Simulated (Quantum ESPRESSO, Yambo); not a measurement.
# AgBr (Bromargyrite): Bethe-Salpeter spectra with Yambo, part 3 of 3

Wanted: excitons and ε₂ of AgBr (Bromargyrite), with cost.

Quantum ESPRESSO 7.5 and Yambo 5.3.0; PBE and many-body steps on it, plane waves. Known limits of the many-body steps: not at the basis limit; d shell near the gap, gap tends to lie low; no spin-orbit coupling in some runs; coarse k mesh; bindings not settled in the k mesh.

So far. Step 8 (Empty states on the mesh, 6×6×6 mesh, 58 bands): On this mesh the gap is 0.591 eV. Step 10 (k mesh (6×6×6)): The lowest state lies at 3.968 eV, 0.285 eV under the direct gap.

## 11. Empty states on the mesh, 8×8×8 mesh, 58 bands

This step: Quantum ESPRESSO 7.5; DFT, PBE with spin-orbit coupling, plane waves, norm-conserving pseudopotentials.

pw.in

```
&control
  calculation = 'nscf'
  prefix = 'x'
  outdir = 'o'
  pseudo_dir = 'pseudo'
/
&system
  ibrav = 0
  nat = 2
  ntyp = 2
  ecutwfc = 76.0
  nbnd = 58
  force_symmorphic = .true.
  noncolin = .true.
  lspinorb = .true.
/
&electrons
  conv_thr = 1e-9
  electron_maxstep = 80
  diago_full_acc = .true.
  diago_thr_init = 5e-6
/
ATOMIC_SPECIES
  Ag 107.87 Ag.upf
  Br 79.904 Br.upf
CELL_PARAMETERS angstrom
  0.0000000000 2.8872500000 2.8872500000
  2.8872500000 0.0000000000 2.8872500000
  2.8872500000 2.8872500000 0.0000000000
ATOMIC_POSITIONS crystal
  Ag 0.0000000000 0.0000000000 0.0000000000
  Br 0.5000000000 0.5000000000 0.5000000000
K_POINTS automatic
  8 8 8 0 0 0
```

On the command line:

```console
$ OMP_NUM_THREADS=1 mpirun -n 4 pw.x -nk 4 -in pw.in > pw.out
```

Log:

```text
[banner, memory and clock lines left out]
Program PWSCF v.7.5 starts

     Atomic positions and unit cell read from directory:
     o/x.save/

     Message from routine setup:
     using ibrav=0 with symmetry is DISCOURAGED, use correct ibrav instead

     G-vector sticks info

     bravais-lattice index     =            0
     lattice parameter (alat)  =       7.7161  a.u.
     unit-cell volume          =     324.8477 (a.u.)^3
     number of atoms/cell      =            2
     number of atomic types    =            2
     number of electrons       =        36.00
[...]
26.7180  26.7180

          k = 0.0884 0.0884-0.0884 (  3629 PWs)   bands (ev):

[...]
27.7082  27.7082

          k = 0.1768 0.1768-0.1768 (  3647 PWs)   bands (ev):

[...]
17.5442  17.5442  17.7504  17.7504  20.5194  20.5194  20.7724  20.7724
    20.7889  20.7889  24.9432  24.9432  26.5486  26.5486  26.7534  26.7534
    27.9290  27.9290

          k = 0.2652 0.2652-0.2652 (  3648 PWs)   bands (ev):

     [... further k-points ...]

     highest occupied, lowest unoccupied level (ev):     9.4861   10.0773

     XML data file, pseudopotentials, collected wavefunctions
```

It took 23 s on 4 MPI ranks of Arm Neoverse V1, shared host; peak memory 0.38 GiB.

This step gave:

* gap: 0.5912 eV
* k of the valence top: 0, 0, -0.5
* k of the conduction bottom: 0, 0, 0
* least direct gap: 2.367 eV
* k points computed: 29
* lowest point of the top converged band, above the valence top: 17.23 eV

On this mesh the gap is 0.591 eV.

## 12. Conversion and set-up

This step: Yambo 5.3.0; conversion and set-up on PBE with spin-orbit coupling, plane waves, norm-conserving pseudopotentials.

On the command line:

```console
$ (cd o/x.save; p2y > p2y.log; mv SAVE ../..); yambo > setup.log
```

Log:

```text
 Yambo, version 5.3.0

 [02] CORE Variables Setup
 =========================

  [02.01] Unit cells
  ==================

  Cell kind             :  FCC
  Atoms in the cell     :  Ag  Br
  number of Ag atoms    :  1
  number of Br atoms    :  1

  List of atomic masses
  Mass of Ag    :  107.8700
  Mass of Br    :  79.90400

  List of atomic coordinates    : [cc]
  Ag1       :  0.000000  0.000000  0.000000  order 1
  Br1       :  5.456112  5.456112  5.456112  order 2

  Alat factors          :  5.456112  5.456112  5.456112 [a.u.]
  Direct lattice volume :  324.8477 [a.u.]
[...]
Q [ 1]         [rlu]:  0.000000  0.000000  0.000000
 Q [ 2]         [rlu]:  0.43684E-17  0.43684E-17  0.12500
 Q [ 3]         [rlu]:  0.87369E-17  0.87369E-17  0.25000
[...]
Q [ 8]         [rlu]:  0.32839E-16  0.12500      0.37500
 Q [ 9]         [rlu]: -0.80796E-17  0.12500      0.50000
 Q [10]         [rlu]: -0.65678E-16  0.12500     -0.37500
     [... 17 further rows ...]
 Q [28]         [rlu]:  0.125000 -0.500000 -0.375000
 Q [29]         [rlu]:  0.250000 -0.500000 -0.250000

  [03.01] X indexes
  =================

   [03.01.01] Sigma indexes
   ========================

 [06] Game Over & Game summary
```

## 13. k mesh (8×8×8)

This step: Bethe-Salpeter equation on PBE with a scissors shift with spin-orbit coupling, plane waves, norm-conserving pseudopotentials.

bse7.in

```
optics
bss
bse
em1s
dipoles
rim_cut
RandQpts= 1000000
RandGvec= 1 RL
Chimod= "HARTREE"
BSKmod= "SEX"
BSEmod= "resonant"
BSSmod= "d"
BSENGexx= 20 Ry
BSENGBlk= 4 Ry
% BSEQptR
 1 | 1 |
%
% BSEBands
 33 | 38 |
%
% BEnRange
 0 | 6 | eV
%
% BDmRange
 0.1 | 0.1 | eV
%
BEnSteps= 121
% BLongDir
 1 | 0 | 0 |
%
% BndsRnXs
 19 | 58 |
%
NGsBlkXs= 4 Ry
% LongDrXs
 1 | 1 | 1 |
%
% KfnQP_E
 1.886 | 1.0 | 1.0 |
%
WRbsWF
FFTGvecs= 34 Ry
```

On the command line:

```console
$ OMP_NUM_THREADS=2 mpirun -n 2 yambo -F bse7.in -J bse7 -C bse7 > bse7.log
```

Log:

```text
 Yambo, version 5.3.0

 [02] CORE Variables Setup
 =========================

  [... cell, symmetries and grids as in the set-up ...]

  [02.05] Energies & Occupations
  ==============================

  [X] === General ===
  [X] Electronic Temperature                        :  0.000000  0.000000 [eV K]
  [X] Bosonic    Temperature                        :  0.000000  0.000000 [eV K]
  [X] Finite Temperature mode                       : no
  [X] El. density                                   :  0.74786E+24 [cm-3]
  [X] Fermi Level                                   :  9.486095 [eV]

  [X] === Gaps and Widths ===
  [X] Conduction Band Min                           :  0.591174 [eV]
  [X] Valence Band Max                              :  0.000000 [eV]
  [X] Filled Bands                                  :   36
  [X] Empty Bands                                   :   37   58
  [X] Direct Gap                                    :  2.366914 [eV]
  [X] Direct Gap localized at k                     :  1
  [X] Indirect Gap                                  :  0.591174 [eV]
  [X] Indirect Gap between kpts                     :   5   1
  [X] Last valence band width                       :  2.132397 [eV]
  [X] 1st conduction band width                     :  4.250498 [eV]

 [03] Transferred momenta grid and indexing
 ==========================================

 [BZ sampling] Q-grid is User defined and/or read from the database

 IBZ Q-points                                      :  29
 BZ  Q-points                                      :   512

 K/Q-points units:
 rlu = crystal or reduced units; cc = cartesian coordinates; iku = interal k-units

 Q [ 1]         [rlu]:  0.000000  0.000000  0.000000
 Q [ 2]         [rlu]:  0.43684E-17  0.43684E-17  0.12500
[...]
X matrix size                                    :   65
  X band range                                     :   19   58
  X e/h energy range                               : -1.000000 -1.000000 [eV]
  X Time ordering                                  : T
  X Hxc Kernel                                     : HARTREE
  X Drude frequency                                :  0.000000  0.000000
  X poles                                          :  100.0000 [o/o]
  RL vectors in the sum                            :  1139
  [r,Vnl] included                                 : yes
  Field direction                                  :  0.577350E-5  0.577350E-5  0.577350E-5
  BZ energy Double Grid                            : no
  BZ energy DbGd points                            : 0
  BZ Q point size factor                           : -1.000000
  X Optical Averaged directions                    : none

 [08] Bethe Salpeter Equation driver
 ===================================

  [08.01] Bethe Salpeter Equation @q1
  ===================================

   [08.01.01] Transition pre-analysis @q1
   ======================================

   [08.01.02] Transition Groups build-up @q1
   =========================================

   [BSK] Transition groups (total):   58
   [BSK] Size (resonant):   4096
   [BSK]         (total):   4096
   [BSK] N. of matrices :  1

   [08.01.03] Loading Dipoles @q1
   ==============================

   [08.01.04] Independent Particles properties @q1
   ===============================================

   ==========================================================

   [BSE] Exchange components :   537
   [BSE] Correlation components :    65   385

    [08.01.05.01] Screened interaction header I/O
    =============================================

    [08.01.05.02] Main kernel loop
    ==============================

    [08.01.05.03] Wave-Function Phases
    ==================================

    [BSE] WF phases found       :  37.23659 [o/o]

   [08.01.06] BSE solver(s) @q1
   ============================

   [08.01.07] Diago Solver @q1
   ===========================

 [11] Game Over & Game summary
```

This step gave:

```
transitions in the window                                      : 4096
direct gap of the transition levels                            : 4.253 eV
lowest state                                                   : 4.032 eV
first strong exciton (over a fiftieth of the strongest listed) : 4.035 eV
binding of the lowest state below the direct gap               : 0.2205 eV
Coulomb term of one mesh cell                                  : 0.2466 eV
```

The binding is 0.89 times the screened Coulomb term of one mesh cell (0.25 eV), so it is not shown settled.

The lowest state lies at 4.032 eV, 0.220 eV under the direct gap.

## 14. Spectrum in a wider window

bse8.in

```
optics
bss
bse
em1s
dipoles
rim_cut
RandQpts= 1000000
RandGvec= 1 RL
Chimod= "HARTREE"
BSKmod= "SEX"
BSEmod= "resonant"
BSSmod= "h"
BSENGexx= 20 Ry
BSENGBlk= 4 Ry
% BSEQptR
 1 | 1 |
%
% BSEBands
 31 | 42 |
%
% BEnRange
 0 | 9 | eV
%
% BDmRange
 0.1 | 0.1 | eV
%
BEnSteps= 181
% BLongDir
 1 | 0 | 0 |
%
% BndsRnXs
 19 | 58 |
%
NGsBlkXs= 4 Ry
% LongDrXs
 1 | 1 | 1 |
%
% KfnQP_E
 1.886 | 1.0 | 1.0 |
%
BSHayTrs= -0.02
FFTGvecs= 34 Ry
```

On the command line:

```console
$ OMP_NUM_THREADS=2 mpirun -n 2 yambo -F bse8.in -J bse8,bse7_W -C bse8 > bse8.log
```

Log:

```text
 Yambo, version 5.3.0

 [02] CORE Variables Setup
 =========================

  [... cell, symmetries and grids as in the set-up ...]

  [02.05] Energies & Occupations
  ==============================

  [X] === General ===
  [X] Electronic Temperature                        :  0.000000  0.000000 [eV K]
  [X] Bosonic    Temperature                        :  0.000000  0.000000 [eV K]
  [X] Finite Temperature mode                       : no
  [X] El. density                                   :  0.74786E+24 [cm-3]
[...]
============================================================================

   Accuracy (requested)      : -0.020000 [o/o]

   [WARNING] [EPS_extend] Possible inaccuracy in the EPS prolungation

   [WARNING] [EPS_extend] Possible inaccuracy in the EPS prolungation

   [WARNING] [EPS_extend] Possible inaccuracy in the EPS prolungation

   [WARNING] [EPS_extend] Possible inaccuracy in the EPS prolungation

   [WARNING] [EPS_extend] Possible inaccuracy in the EPS prolungation

   [WARNING] [EPS_extend] Possible inaccuracy in the EPS prolungation

   [WARNING] [EPS_extend] Possible inaccuracy in the EPS prolungation
   Iterations                :   77

 [11] Game Over & Game summary
```

This step gave:

* transitions in the window: 18432
* direct gap of the transition levels: 4.253 eV

## 15. The runs together

| run | mesh | transitions | broadening (eV) | direct gap (eV) | lowest state (eV) | binding (eV) | mesh cell's term (eV) | tallest peak (eV) | height |
| --- | --- | --- | --- | --- | --- | --- | --- | --- | --- |
| excitons | 4×4×4 | 512 | 0.1 | 4.253 | 3.873 | 0.380 | 0.430 | - | - |
| k mesh (6×6×6) | 6×6×6 | 1728 | 0.1 | 4.253 | 3.968 | 0.285 | 0.322 | 5.70 | 13.2 |
| k mesh (8×8×8) | 8×8×8 | 4096 | 0.1 | 4.253 | 4.032 | 0.220 | 0.247 | 5.60 | 11.9 |
| spectrum in a wider window | 8×8×8 | 18432 | 0.1 | 4.253 | - | - | - | 5.60 | 13.7 |

## 16. Summary of results

| Property | Result |
| --- | --- |
| excitons | lowest state 3.873 eV (not settled in the k mesh) |
| k mesh (6×6×6) | lowest state 3.968 eV (not settled in the k mesh) |
| k mesh (8×8×8) | lowest state 4.032 eV (not settled in the k mesh) |
| spectrum in a wider window | tallest peak 5.6 eV |

In words: On the 4×4×4 mesh the lowest exciton lies at 3.873 eV, 0.380 eV below the direct gap; one cell of the mesh carries a screened Coulomb term of 0.43 eV, so this binding is not shown settled. That state is dark or weak; the first strong one lies at 3.882 eV. Bindings below are those of the lowest state. Between the two densest meshes the binding falls by 0.85 of the fall in the mesh cell's term (the screened Coulomb energy of a charge repeated on the supercell that the mesh stands for). The binding is still 0.9 times that term, so the mesh does not resolve the exciton and no limit can be drawn. k mesh (6×6×6), against «excitons (4×4×4)»: the lowest state moves by +0.096 eV. k mesh (8×8×8), against «k mesh (6×6×6)»: the lowest state moves by +0.064 eV. Spectrum in a wider window, against «k mesh (8×8×8)»: the tallest peak stays (keys changed: BSEBands, BSSmod, BEnRange, BSHayTrs, BEnSteps and the band window). Lines within a few meV of each other can be one level split by numerical noise, or distinct levels. Screening is static and electronic alone, and only transitions inside the band window count. The 4×4×4 mesh is coarse for this cell, which bears on the long-range parts of exchange and screening. A d shell, filled or nearly so, lies near the gap. One-shot GW converges very slowly in bands there, not always from below, and on a semilocal start the gap tends to come out low; starts rich in exact exchange can overshoot instead.

[Paths, hosts, dates, memory and timing lines, banners, echoed tables and standing remarks are left out of the program output.]

[Logs are printed without paths, hosts, clocks, repeated set-up lines and the standing remarks that a program may print on its own settings, such as how far it seeks lower states.]

[Runs of the session that timed out or met a known fault of the program may be left out.]

[Hosts, paths, dates, database ids (printed as entryN), source tags and the programs' standing remarks are cut or masked in the printed files.]
